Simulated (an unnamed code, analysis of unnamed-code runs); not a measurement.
# Formation energy and levels of the vacancy V_S (site 2) in SrAl2S4 (Cccm)

Charge states of V_S (site 2) in SrAl2S4 (Cccm), set against the band edges. Model: a cell of 56 host atoms with 1 S taken out.

Calculated with the unnamed code; place-levels on PBEsol runs: charge-transition levels and formation energies with image-charge correction and potential alignment at the atomic sites.

## 1. The starting structure

The cell holds 55 atoms: 8 Sr, 16 Al and 31 S. Cell: a = 14.695 Å, b = 11.978 Å, c = 11.937 Å, α = 75.8°, β = 52.2°, γ = 52.0°. It derives from SrAl2S4 (space group Cccm). Nearest the centre at fractional (0.417, 0.417, 0.833): Al12 at 2.27 Å, Al14 at 2.27 Å, Sr6 at 3.11 Å, Sr8 at 3.11 Å, S48 at 3.44 Å, S52 at 3.45 Å, S49 at 3.45 Å, S30 at 3.75 Å.

The host's dielectric constants go in as inputs: (5.15, 4.65, 4.64) for the electrons alone, (9.32, 8.46, 7.92) with the ions, from a response run on this crystal (DFPT, PBEsol) at that run's own cell.

The cell's shortest repeat is 11.8 Å.

## 2. What was run first

A transition level is the Fermi level at which two charge states cost the same, so each charge needs its own total energy, at its own relaxed structure.

Each atom starts 0.08 Å or so off its site in a random direction: a symmetric start keeps its symmetry, and would miss off-centre moves and Jahn–Teller distortions. Forces are taken at the zone centre alone. The cell holds 1 electron fewer than the neutral one, with a uniform background that keeps it neutral on the whole. The electron count is odd, so at least one spin is unpaired; this run locks the moment at 1 μB.

The sampling was tested on the host first: at the k-points planned (1x1x1 Gamma-centred) its energy lies 0.005 eV an atom from the dense-mesh value, under the bound of 0.02 eV set for this test; that bounds the host's error, not the defect's.

One state's input; the others differ in charge, spin, start and seed, and in occupations where the table says so.

qp1_M1.relax_smeared/input.yaml

```yaml
crystal:
  lattice:
    - [0.0, 10.36681709, 10.41477452]
    - [5.91708563, 0.0, 10.41477452]
    - [5.91708563, 10.36681709, 0.0]
  atoms:
    - { symbol: Sr, position: [0.375, 0.875, 0.125] }
    - { symbol: Sr, position: [0.375, 0.875, 0.625] }
    - { symbol: Sr, position: [0.875, 0.375, 0.125] }
[... 3 atom lines left out ...]
    - { symbol: Sr, position: [0.625, 0.125, 0.375] }
    - { symbol: Sr, position: [0.625, 0.125, 0.875] }
    - { symbol: Al, position: [0.11860939, 0.88139061, 0.11981368] }
    - { symbol: Al, position: [0.11860939, 0.88139061, 0.61981368] }
[... 2 atom lines left out ...]
    - { symbol: Al, position: [0.38139061, 0.61860939, 0.38018632] }
[... 1 atom line left out ...]
    - { symbol: Al, position: [0.88139061, 0.11860939, 0.38018632] }
    - { symbol: Al, position: [0.88139061, 0.11860939, 0.88018632] }
[... 2 atom lines left out ...]
    - { symbol: Al, position: [0.86981368, 0.63018632, 0.36860939] }
[... 2 atom lines left out ...]
    - { symbol: Al, position: [0.13018632, 0.36981368, 0.63139061] }
[... 3 atom lines left out ...]
    - { symbol: S, position: [0.32363615, 0.67636385, 0.59106717] }
    - { symbol: S, position: [0.82363615, 0.17636385, 0.09106717] }
[... 1 atom line left out ...]
    - { symbol: S, position: [0.17636385, 0.82363615, 0.40893283] }
[... 1 atom line left out ...]
    - { symbol: S, position: [0.67636385, 0.32363615, 0.40893283] }
    - { symbol: S, position: [0.67636385, 0.32363615, 0.90893283] }
    - { symbol: S, position: [0.34106717, 0.15893283, 0.07363615] }
    - { symbol: S, position: [0.34106717, 0.15893283, 0.57363615] }
[... 4 atom lines left out ...]
    - { symbol: S, position: [0.65893283, 0.84106717, 0.42636385] }
[... 9 atom lines left out ...]
    - { symbol: S, position: [0.08256904, 0.58256904, 0.16743096] }
    - { symbol: S, position: [0.08256904, 0.58256904, 0.66743096] }
[... 2 atom lines left out ...]
    - { symbol: S, position: [0.41743096, 0.41743096, 0.33256904] }
[... 2 atom lines left out ...]
    - { symbol: S, position: [0.91743096, 0.91743096, 0.83256904] }
  supercell: [1, 1, 1]
  defects: [{ vacancy: 53 }]
total_charge: 1
basis:
  ecutwfc: 420
  xc_grid: 2
hamiltonian:
  xc: pbesol
kpoints:
  mp_grid: { grid: [1, 1, 1] }
magnetization:
  spin_polarized: true
  initial_magnetization: 1
  spin_locking: { lock_magnetization: hard }
scf:
  occupations: { method: fermi_dirac, width: 0.01 }
  max_iter: 60
output:
  forces: true
  charged_corrections: { epsilon: [5.15, 4.65, 4.64], static_epsilon: [9.32, 8.46, 7.92] }
relax:
  f_tol: 0.01
  max_steps: 80
  random_displacement: { amplitude: 0.08, seed: 7 }
checkpoint:
  write: "../qp1_M1.relax_smeared.run"
  compress: false
  write_wavefunctions: true
  write_every: 100000
```

On the command line:

```sh
$ dft run input.yaml --threads 4 --pin off --max-ram 7536MiB --backend cpu --events-out ev --progress --plain --runs-dir out
```

The run of this state that the levels use, under PBEsol:

qp1_M1.point/input.yaml

```yaml
crystal:
  checkpoint: "../qp1_M1.relax_smeared.run"
  host: checkpoint
total_charge: 1
basis:
  ecutwfc: 420
  xc_grid: 2
hamiltonian:
  xc: pbesol
kpoints:
  mp_grid: { grid: [1, 1, 1] }
magnetization:
  spin_polarized: true
  initial_magnetization: 1
  spin_locking: { lock_magnetization: hard }
scf:
  occupations: { method: fermi_dirac, width: 0.01 }
  max_iter: 60
output:
  forces: true
  eigenvalues: true
  charged_corrections:
    epsilon: [5.15, 4.65, 4.64]
    static_epsilon: [9.32, 8.46, 7.92]
    defect_position: [0.417431, 0.417431, 0.832569]
  eigenstates: { localisation: true }
  populations: true
  efg: {}
  band_densities: [{ bands: [v1, v1] }, { bands: [c1, c1] }]
  write_density: true
  write_potential: true
  volumetric_format: npy
  elf: true
checkpoint:
  read: "../qp1_M1.relax_smeared.run"
  write: "../qp1_M1.point.run"
  compress: false
  write_wavefunctions: false
  write_every: 100000
```

Relaxations under PBEsol at the zone centre alone; times on 4 threads of Intel Xeon Platinum 8375C at 2.90GHz (Ice Lake), shared host:

| charge | moment (μB) | occupations | outcome | steps | largest displacement against the far atoms (Å) | time |
| --- | --- | --- | --- | --- | --- | --- |
| +1 | 1 | fermi-dirac | converged | 6 | 0.16 | 50 s |
| 0 | 0 | fermi-dirac | converged | 7 | 0.18 | 25 s |

Single points under PBEsol at the zone centre alone; times on 4 threads of Intel Xeon Platinum 8375C at 2.90GHz (Ice Lake), shared host:

| charge | moment (μB) | occupations | outcome | time |
| --- | --- | --- | --- | --- |
| +1 | 1 | fermi-dirac | converged | 14 s |
| 0 | 0 | fermi-dirac | converged | 5.2 s |

Distances (Å) from the ideal centre to the nearest atoms after relaxation with PBEsol:

| charge | moment (μB) | 1. | 2. | 3. | 4. | 5. | 6. |
| --- | --- | --- | --- | --- | --- | --- | --- |
| 0 | 0 | Al 2.10 | Al 2.11 | Sr 3.17 | Sr 3.19 | S 3.41 | S 3.42 |
| +1 | 1 | Al 2.38 | Al 2.39 | Sr 3.24 | Sr 3.26 | S 3.41 | S 3.42 |

## 3. Placing the levels, PBEsol

A charged cell interacts with its images and the background, and its potential has another zero than the host's. place-levels removes the first by a point-charge model, screened by the static dielectric constant since the ions have relaxed around the charge, and the second by comparing potentials at atoms far from the defect.

The host is a run of the defect-free crystal in the same cutoffs, grids and k-points, so that basis and sampling errors cancel in part in the differences. Its band edges come from a run of the primitive cell that searches the zone for them. The host is run in a cell of 28 atoms on a matching mesh. Chemical potentials are energies per atom of S (S12 rings, Pnnm, not the stable S8 form), run with the same functional and cutoff.

levels.point.yaml

```yaml
host:
  run: host.point.run
  levels_from: { run: edges.point.run }
states: [qp1_M1.point.run, q0.point.run]
geometry_from:
  qp1_M1.point.run: qp1_M1.relax_smeared.run
  q0.point.run: q0.relax_smeared.run
  host.point.run: host.relax.run
chemical_potentials:
  S:
    energy: -884.879081
    dataset: "<sha256 of the dataset>"
epsilon: [5.15, 4.65, 4.64]
static_epsilon: [9.32, 8.46, 7.92]
vertical:
  - { from: qp1_M1.point.run, to: qp1_M1.point_neutral.run }
```

On the command line:

```sh
$ dft place-levels levels.point.yaml -- --threads 4 --pin off --max-ram 7536MiB
```

Numbers of over 12 decimals in the logs are rounded to 6 here.

Output:

```text
[... repeated set-up lines and file paths are left out, and long positions are rounded to six places ...]
(+1/0) 1.002 eV above the valence edge, 2.798 eV under the conduction edge
formation energy of charge +1: +2.451 eV with the Fermi level at the valence edge
formation energy of charge 0: +3.453 eV with the Fermi level at the valence edge
vertical +1 to 0: no energy, since no alignment is typed
  the change from vertical[0].from (qp1_M1.point.run) to vertical[0].to (qp1_M1.point_neutral.run): by its potential at epsilon [5.15, 4.65, 4.64] it stands at 0.471 0.473 0.773, with an rms radius of about 2.1 Å (1.3 1.3 1.0 Å across the planes of the cell's [...]
  edges by pbesol of host.levels_from (edges.point.run), its mesh sampled to repeats of 31.24 Å (the valence edge +0.035 eV and the conduction edge -0.022 eV from those of the host's own run), gap 3.801 eV; the host is sampled to repeats of 11.83 Å
  the defect's cells are sampled to repeats of 11.83 Å, like sampling
  charge +1: -63846.6223 eV with its correction of +0.052 eV, at epsilon [9.32, 8.46, 7.92], aligned at sites: -0.1712 eV, mean over 20 atomic sites at or beyond 5.92 Å from the defect at [0.4174, 0.4174, 0.8326], with -0.002053 for the charge's moments and [...]
  charge 0: +0.000 eV for its dipole among its images, +0.000 omitted
  of states[0] (qp1_M1.point.run): its only k-point is the zone centre, where a defect's energies can be off by tenths of an eV or more: see "From the zone centre to a mesh" in the quickstart; [...]
  of states[1] (q0.point.run): its only k-point is the zone centre, where a defect's energies can be off by tenths of an eV or more: see "From the zone centre to a mesh" in the quickstart; [...]
  of vertical[0].from (qp1_M1.point.run): its only k-point is the zone centre, where a defect's energies can be off by tenths of an eV or more: see "From the zone centre to a mesh" in the quickstart; [...]
  of vertical[0].to (qp1_M1.point_neutral.run): its only k-point is the zone centre, where a defect's energies can be off by tenths of an eV or more: see "From the zone centre to a mesh" in the quickstart; [...]
```

Wall time 0.22 s (4 threads of Intel Xeon Platinum 8375C at 2.90GHz (Ice Lake), shared host).

Levels between the charges placed, in eV above the valence top:

|  | gap (eV) | (+1/0) |
| --- | --- | --- |
| PBEsol | 3.80 | 1.00 |

Corrections by state:

| charge | moment (μB) | image terms and alignment (eV) | band filling (eV) | ε used | over the lowest of its charge, as the program ranks them, band filling apart (eV) |
| --- | --- | --- | --- | --- | --- |
| +1 | 1.0 | 0.052 | - | principal values (7.92, 8.46, 9.32) | 0.000 |
| 0 | 0.0 | 0.000 | - | - | 0.000 |

The charged structures listed were also run neutral, and place-levels reads from each pair, by the potential or the spins, how wide the charge is by which they differ; that can be the carrier of either run.

| charge | rms radius (Å) | spread where it is widest against the cell (Å) | wide from (Å) | reading |
| --- | --- | --- | --- | --- |
| +1 | 2.1 | 1.26 | 1.60 | narrow |

The neutral runs of these pairs need not share the spin of the lowest neutral state, and very wide values only mean spread over the cell.

From the program's caveats on the states, each cut to its opening words:

- charge +1 (1 μB), 0: its only k-point is the zone centre, where a defect's energies can be off by tenths of an eV or more
- charge +1 (1 μB): its displacements don't fall off away from the defect: farther atoms stand 0.029 Å off the host's places
- charge +1 (1 μB): flagged: stability check not made
- charge 0: its displacements don't fall off away from the defect: farther atoms stand 0.017 Å off the host's places

Chemical potentials of the elements' reference phases, run alike. Formation energy by charge state (elemental references; gap 3.80 eV):

| charge | at valence top (eV) | at conduction bottom (eV) | correction included (eV) |
| --- | --- | --- | --- |
| +1 | 2.45 | 6.25 | 0.05 |
| 0 | 3.45 | 3.45 | 0.00 |

```csv
Fermi level (eV),lowest formation energy (eV)
0.00,2.45
0.35,2.80
0.69,3.14
1.04,3.45
1.38,3.45
1.73,3.45
2.07,3.45
2.42,3.45
2.76,3.45
3.11,3.45
3.46,3.45
3.80,3.45
```

## 4. Outcome

| Quantity | Value |
| --- | --- |
| gap of the host | 3.80 eV (PBEsol) |
| level (plus 1/0) | 1.00 eV above the valence top |
| lowest of the charges placed, just above the valence top (0.02 eV) | +1 |
| lowest of the charges placed, just below the conduction bottom (0.02 eV) | 0 |
| lowest formation energy at mid-gap of the charges run, elemental references | 3.45 eV |

**Reading.** Of the charges placed (0 and +1), the lowest changes at 1.00 eV (+1/0) above the valence top, in a gap of 3.80 eV. Charges above +1 and below 0 were not placed, so these runs say nothing of levels that involve them. States placed: +1 at 1 μB; 0 at 0 μB. Other spin states or structures, where not listed, weren't placed. Keep in mind: sampling at the zone centre alone can move energies of charged and open-shell states by tenths of an eV or more in cells of this size; PBEsol makes the gap too small and tends to spread out bound carriers.

[Logs are printed without paths, hosts, clocks, repeated set-up lines and the standing remarks that a program may print on its own settings, such as how far it seeks lower states.]

[Hosts, paths, dates, database ids (printed as entryN), source tags and the programs' standing remarks are cut or masked in the printed files.]

[Where a table of states has a column of steps, it counts the stored structures, which are thinned; the runs took as many ionic steps or more.]

[A defect's name tells the site on which it was built; relaxed atoms can leave that site.]

[For some hosts the program warned that the k-mesh of the response run may be too coarse for force constants and the static dielectric constant; such warnings are not shown here.]
